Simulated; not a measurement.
# A failed many-body run on GaS (P6_3/mmc)

Aim: the G0W0 gap of GaS (P6_3/mmc). The first input has a fault.

Program: an electronic-structure code. Level of theory: G0W0 on PBE, plane waves, PAW. Results are calculated unless marked as measured.

### 1. Starting point

It takes space group P6_3/mmc (No. 194, hexagonal). The conventional cell has a = 3.585 Å, b = 3.585 Å, c = 15.500 Å, α = 90.00°, β = 90.00°, γ = 120.00°. Ga has 3 S at 2.34 Å and 1 Ga at 2.48 Å nearest. S has 3 Ga at 2.34 Å nearest. Farther neighbours and most contacts between anions are not listed.

The cell and positions come from the Crystallography Open Database and are kept as given unless a step says otherwise. The default PAW set here is soft_2. Its files were made with PBE.

### 2. First try

File input.yaml:

```yaml
crystal:
  lattice:
    - [3.585, 0.0, 0.0]
    - [-1.7925, 3.1047010726, 0.0]
    - [0.0, 0.0, 15.5]
  atoms:
    - { symbol: Ga, position: [0.3333333333, 0.6666666667, 0.17] }
    - { symbol: Ga, position: [0.6666666667, 0.3333333333, 0.67] }
    - { symbol: Ga, position: [0.3333333333, 0.6666666667, 0.33] }
    - { symbol: Ga, position: [0.6666666667, 0.3333333333, 0.83] }
    - { symbol: S, position: [0.3333333333, 0.6666666667, 0.6] }
    - { symbol: S, position: [0.6666666667, 0.3333333333, 0.1] }
    - { symbol: S, position: [0.3333333333, 0.6666666667, 0.9] }
    - { symbol: S, position: [0.6666666667, 0.3333333333, 0.4] }
kpoints:
  mp_grid: { grid: [6, 6, 2] }
hamiltonian:
  xc: pbe
scf:
  occupations: { method: fixed }
gw:
  n_empty_bands: 280
  ecut_chi: 10
  qp_bands: [v2, c2]
  qp_kpoints: band_edges
  screening: { model: contour_deformation }
```

Started as:

```
> dft run input.yaml --threads 3 --pin off --max-ram 92160MiB --backend cuda --events-out ev --progress --plain --runs-dir out --devices 1 --max-vram 13GiB
```

Numbers of over 12 decimals in the logs are rounded to 6 here.

Log:

```text
GPUs: using 1 of 1 available (devices: 1).
Engine: dft, x86_64-unknown-linux-gnu
Pseudopotentials: kind: paw
Pseudopotential: Ga, paw, valence charge 13, recommended cutoff 420 eV (normal), Ga.paw
Pseudopotential: S, paw, valence charge 6, recommended cutoff 420 eV (normal), S.paw
Functional definition: PBE
  parameter kappa = 0.804
  parameter beta = 0.066725
  exchange = pbe_x(kappa = kappa, mu = beta*pi^2/3)
  correlation = pbe_c(beta = beta)
device memory: the entry about to start is reckoned to put 2.5 GiB on a device that reports 57.3 GiB free (of which the cap on the GPU budget leaves the run 13.0 GiB)
GPU FFT provider: cuFFT
GPU libraries: cuBLAS 13.8.2, cuFFT 12.4.0, cuSOLVER 12.3.4
Crystal: 8 atoms, lattice volume = 172.520 Å³
Basis set: ecut = 420 eV, 3333 PW (Γ)
Bands: 46, of which v1, the nominal top of the filled ones, is band 38 counted from 1 (37 counted from 0)
Symmetry: 24 space group operations
Space group: P63/mmc (ITA 194), of the structure as read, at distance tolerance 5.6e-5 Å
k-points: 14 of 72
Non-local potential: Ga, projectors of the file, l = 0: 2, l = 1: 2, l = 2: 3, l = 3: 1
Non-local potential: S, projectors of the file, l = 0: 2, l = 1: 2, l = 2: 2
PAW form: soft (Blöchl's): semilocal exchange-correlation on the pseudo side does not see the compensation charge
PAW one-centre angular grid: Ga, 590 points (default); XC on 64 Gauss nodes
PAW one-centre angular grid: S, 110 points (default); XC on 64 Gauss nodes
Initial density: superposition of atomic densities (neutral atoms: chi_scale 0, normalization atom), corrected by the library's trained network
Initial wavefunctions: pseudopotential atomic-orbital guess
GPU buffer pool allocated for 62208 grid points (all kernels)
GPU transforms: local potential and band sums: pruned to the plane-wave sphere, on 24×24×108
Functional: x = pbe(κ = 0.804, μ = 0.219515), c = pbe(β = 0.066725)
SCF iter   1: F=—  HF=-18745.454838 eV  |F-HF|=—  |Δ(HF+E_count)|=         —  Δρ=1.20e-3  dr2=2.10e-3  ethr=1.77e-3  ⟨swp⟩=4.6  Hψ=2102  notcnv=0  defer=70
preconditioner: auto → Resta (q_TF=auto, 2.380 Å⁻¹)  ε∞=4.0  [insulator: Δε(μ)=1.568 eV  Ē_g=14.161 eV  n_scr=52 (ndim 8)  ℏωp=24.6 eV  f_vac=0.035  ε∞_Penn≈4.0]
SCF iter   2: F=—  HF=-18745.454815 eV  |F-HF|=—  |Δ(HF+E_count)|=   2.31e-5  Δρ=6.25e-4  dr2=4.76e-4  ethr=2.76e-6  ⟨swp⟩=2.1  Hψ=1317  notcnv=0  defer=84
SCF iter   3: F=—  HF=-18745.455231 eV  |F-HF|=—  |Δ(HF+E_count)|=   4.16e-4  Δρ=2.02e-4  dr2=4.98e-5  ethr=6.26e-7  ⟨swp⟩=2.0  Hψ=1149  notcnv=0  defer=84
SCF iter   4: F=—  HF=-18745.455239 eV  |F-HF|=—  |Δ(HF+E_count)|=   7.54e-6  Δρ=7.14e-5  dr2=6.83e-6  ethr=6.55e-8  ⟨swp⟩=2.0  Hψ=1123  notcnv=0  defer=56
SCF iter   5: F=—  HF=-18745.455247 eV  |F-HF|=—  |Δ(HF+E_count)|=   7.89e-6  Δρ=2.30e-5  dr2=1.12e-6  ethr=8.99e-9  ⟨swp⟩=3.0  Hψ=1155  notcnv=0  defer=56
SCF iter   6: F=-18745.455248 eV  HF=-18745.455248 eV  |F-HF|=1.19e-7  |Δ(HF+E_count)|=   1.83e-6  Δρ=6.23e-6  dr2=8.73e-8  ethr=1.32e-10  ⟨swp⟩=7.9  Hψ=2454  notcnv=0
SCF 1 converged in 6 iterations: F = -18745.455248 eV  dr2 = 8.73e-8
[...]
device memory: the entry about to start is reckoned to put 3.1 GiB (of the 3.2 GiB reckoned in all, the device holds 0.1 GiB already) on a device that reports 55.9 GiB free (of which the cap on the GPU budget leaves the run 13.0 GiB)
NSCF: frozen V_eff on 14 k-points
[...]
device memory: the entry about to start is reckoned to put 4.5 GiB on a device that reports 58.2 GiB free (of which the cap on the GPU budget leaves the run 13.0 GiB)
NSCF: frozen V_eff on 14 k-points
G₀W₀ screening: q 1/14
[... further progress lines ...]
SCF converged after 6 iterations
Free energy (F): -18745.455248 eV
Harris-Foulkes:  -18745.455248 eV  (|F-HF|=1.19e-7)
Internal energy: -18745.455248 eV  (E = F + TS)
E sigma→0 (E₀):  -18745.455248 eV
Fermi energy:    6.352174 eV
--- Per-component energies (eV) ---
  E_band       = -315.405779
  E_kinetic    = 888.952545
  E_local      = -9992.036577  (includes V_loc(G=0)·N_el)
  E_nonlocal   = 1815.495738
  E_hartree    = 4610.451531
  E_xc         = -663.677793
  E_vxc        = -580.207162  (∫ρ·V_xc dr)
  E_paw        = -10358.867469  (= ΣΔE_a)
  E_vpaw       = -1668.509958  (= ΣTr[D̂ρ^β])
  E_aug_tail   = -0.000440  (compensation charges beyond the density's cutoff)
  E_ewald      = -5045.772784
  E_smearing   = -0.000000  (= −TS)
  E_closure    = -0.000000  (closes the sum)
  Σ components = -18745.455248   (vs F -18745.455248, Δ=0.00e0)
--- Band table (eV; the first three rows and the last of 14) ---
  k-point 0: bands = [... 34 lower, 4.9021, 4.9269, 4.9269, 6.3522, 7.9957, 8.6947, 9.1915, 9.4005, ... 4 higher]
  k-point 1: bands = [... 34 lower, 4.8968, 4.8968, 5.6258, 5.6258, 8.4362, 8.4362, 9.2779, 9.2779, ... 4 higher]
  k-point 2: bands = [... 34 lower, 4.4525, 4.5880, 5.2769, 6.1373, 9.0819, 9.3544, 9.4471, 9.7249, ... 4 higher]
  k-point 13: bands = [... 34 lower, 3.8033, 3.8033, 4.5171, 4.5171, 8.3517, 8.3517, 9.4114, 9.4114, ... 4 higher]
--- G₀W₀: contour deformation, 6 samples at zero and on the imaginary axis and 1 off it, 72 q-points, 280 empty bands' worth ---
  eigenvalues of the whole cell's RPA ε∞ on this k-mesh (on a slab, of 1 + 4πα/V) = 6.4431, 7.8408, 7.8408; static W/v taken at q = 0 is 0.130469
  gw.qp_kpoints: band_edges: 13 of 14 stored k-points solved, in 2 passes; an edge of the gap read off the rows below is read off those points alone
    valence top: of the k-points left out ik 9 came nearest to being solved in a further pass, in band 38 (counted from 1, as in the quasiparticle table): it holds the edge there only if its correction is more favourable than any solved in that band by at least 0.824 eV; those differ by 0.149 eV
    conduction bottom: of the k-points left out ik 9 came nearest to being solved in a further pass, in band 40 (counted from 1, as in the quasiparticle table): it holds the edge there only if its correction is more favourable than any solved in that band by at least 1.379 eV; those differ by 0.932 eV
    ik  band        ε_KS         Σx   Σc(E_QP)       V_xc       Z   E_QP_lin       E_QP  E_QP is
     0    37      4.9269   -19.2720     2.5651   -16.6147  0.8065     4.8347     4.8348  root
     0    38      6.3522   -17.5461     2.0598   -15.5215  0.8133     6.3874     6.3874  root
     0    39      7.9957   -10.4477    -3.0452   -14.7564  0.8212     9.2769     9.2590  root
     0    40      8.6947   -10.5467    -3.1803   -15.0891  0.8144    10.0834    10.0567  root
     1    37      5.6258   -16.7470     2.0677   -14.6354  0.8068     5.5819     5.5819  root
     1    38      5.6258   -16.7470     2.0677   -14.6354  0.8068     5.5819     5.5819  root
     1    39      8.4362   -10.8221    -3.0155   -15.1455  0.8172     9.7655     9.7440  root
     1    40      8.4362   -10.8221    -3.0155   -15.1455  0.8172     9.7655     9.7440  root
     2    37      5.2769   -16.4010     2.2830   -13.9937  0.8039     5.1524     5.1526  root
     2    38      6.1373   -17.4548     2.1427   -15.3321  0.8121     6.1572     6.1573  root
     2    39      9.0819   -10.7743    -3.2070   -15.3865  0.8129    10.5165    10.4870  root
     2    40      9.3544   -10.7222    -3.3126   -15.4991  0.8087    10.8554    10.8188  root
     3    37      5.7691   -17.1035     2.2041   -14.8602  0.8088     5.7299     5.7300  root
     3    38      5.7691   -17.1035     2.2041   -14.8602  0.8088     5.7299     5.7300  root
[...]
12    40      8.6495    -7.6855    -3.2055   -11.4920  0.8148     9.2549     9.2505  root
    13    37      4.5171   -16.6499     2.4953   -14.0947  0.8015     4.4572     4.4573  root
    13    38      4.5171   -16.6499     2.4953   -14.0947  0.8015     4.4572     4.4573  root
    13    39      8.3517    -7.2154    -3.1491   -10.9147  0.8174     8.9052     8.9018  root
    13    40      8.3517    -7.2154    -3.1491   -10.9147  0.8174     8.9052     8.9018  root
```

Elapsed: 34 s, on 1 × NVIDIA H100 80GB HBM3 (shared by 6 runs) with 3 threads of AMD EPYC 7R13 (Zen 3), shared host; peak memory 1.4 GiB; 41 s of CPU time.

**Diagnosis.**

The run ended normally, though the input holds a fault or crude settings.

The fault: screening cutoff of 10 eV. Nearly all local fields and short-range correlation are left out.

It printed a gap of 2.20 eV, which is an artefact of the settings.

### 3. A better input

Now the one-shot GW correction: screening in the RPA, then the self-energy of the levels asked for.

input.yaml, as its differences from that of step 2:

```diff
@@ -21,4 +21,4 @@
 gw:
-  n_empty_bands: 280
-  ecut_chi: 10
+  n_empty_bands: 594
+  ecut_chi: 132
   qp_bands: [v2, c2]
```

Log:

```text
GPUs: using 1 of 1 available (devices: 1).
[...]
GPU FFT provider: cuFFT
GPU libraries: cuBLAS 13.8.2, cuFFT 12.4.0, cuSOLVER 12.3.4
Crystal: 8 atoms, lattice volume = 172.520 Å³
Basis set: ecut = 420 eV, 3333 PW (Γ)
Bands: 46, of which v1, the nominal top of the filled ones, is band 38 counted from 1 (37 counted from 0)
[... 1 set-up line as in the run before ...]
[...]
k-points: 14 of 72
[...]
GPU buffer pool allocated for 62208 grid points (all kernels)
[...]
SCF iter   1: F=—  HF=-18745.454838 eV  |F-HF|=—  |Δ(HF+E_count)|=         —  Δρ=1.20e-3  dr2=2.10e-3  ethr=1.77e-3  ⟨swp⟩=4.6  Hψ=2102  notcnv=0  defer=70
[...]
SCF iter   6: F=-18745.455248 eV  HF=-18745.455248 eV  |F-HF|=1.19e-7  |Δ(HF+E_count)|=   1.83e-6  Δρ=6.23e-6  dr2=8.73e-8  ethr=1.32e-10  ⟨swp⟩=7.9  Hψ=2454  notcnv=0
SCF 1 converged in 6 iterations: F = -18745.455248 eV  dr2 = 8.73e-8
[...]
0    37      4.9269   -19.2720     1.9638   -16.6147  0.7573     4.2268     4.2335  root
     0    38      6.3522   -17.5461     1.3457   -15.5215  0.7647     5.6684     5.6733  root
     0    39      7.9957   -10.4477    -3.9076   -14.7564  0.7894     8.3982     8.3967  root
     0    40      8.6947   -10.5467    -4.0873   -15.0891  0.7800     9.1521     9.1497  root
     1    37      5.6258   -16.7470     1.4078   -14.6354  0.7634     4.9153     4.9220  root
     1    38      5.6258   -16.7470     1.4078   -14.6354  0.7634     4.9153     4.9220  root
     1    39      8.4362   -10.8221    -3.9116   -15.1455  0.7825     8.8498     8.8481  root
     1    40      8.4362   -10.8221    -3.9116   -15.1455  0.7825     8.8498     8.8481  root
[...]
13    37      4.5171   -16.6499     1.7590   -14.0947  0.7601     3.7107     3.7209  root
    13    38      4.5171   -16.6499     1.7590   -14.0947  0.7601     3.7107     3.7209  root
    13    39      8.3517    -7.2154    -3.5851   -10.9147  0.7923     8.4660     8.4658  root
    13    40      8.3517    -7.2154    -3.5851   -10.9147  0.7923     8.4660     8.4658  root
[key lines of the parts left out:]
SCF converged after 6 iterations
Free energy (F): -18745.455248 eV
Fermi energy:    6.352174 eV
```

Elapsed: 33 s, on 1 × NVIDIA H100 80GB HBM3 (shared by 6 runs) with 3 threads; peak memory 2.4 GiB.

Numbers from this step:

* bands summed: 632
* RPA ε∞ on this mesh (eigenvalues): 5.327, 6.817, 6.817
* plane waves in the screening matrix: 611
* q-points in the mesh: 72
* G0W0 gap on the mesh: 2.393 eV
* k of the valence top: 0, 0, 0
* k of the conduction bottom: 0, -0.5, 0
* starting gap on the mesh: 1.576 eV
* Z at the valence top: 0.7647
* Z at the conduction bottom: 0.7943
* least direct G0W0 gap on the computed points: 2.723 eV

The gap on the mesh goes from 1.58 eV to 2.39 eV, a correction of +0.82 eV. Between the two edge states, bare exchange in place of the xc potential would open the gap by 5.72 eV, and correlation takes back 4.91 eV.

### 4. What came out

| Item | Value |
| --- | --- |
| first try | converged after 34 s |
| better run | G0W0 gap on the mesh 2.39 eV (6×6×2 mesh, 594 empty bands, screening to 132 eV) |

**Reading.** The second run differs in: empty bands and screening cutoff (eV). Bands and cutoff are finite, so the gap is not at the basis limit. The miss can reach some tenths of an eV and take either sign; the mesh is an error of its own. The many-body steps are scalar-relativistic: spin-orbit coupling is not in them.

[Paths, hosts, dates, memory and timing lines, banners, echoed tables and standing remarks are left out of the program output.]

[Logs are printed without paths, hosts, clocks, repeated set-up lines and the standing remarks that a program may print on its own settings, such as how far it seeks lower states.]

[Runs of the session that timed out or met a known fault of the program may be left out.]

[Cells called generated may have been cut or substituted from an entry of the Crystallography Open Database or the Materials Project.]

[Hosts, paths, dates, database ids (printed as entryN), source tags and the programs' standing remarks are cut or masked in the printed files.]
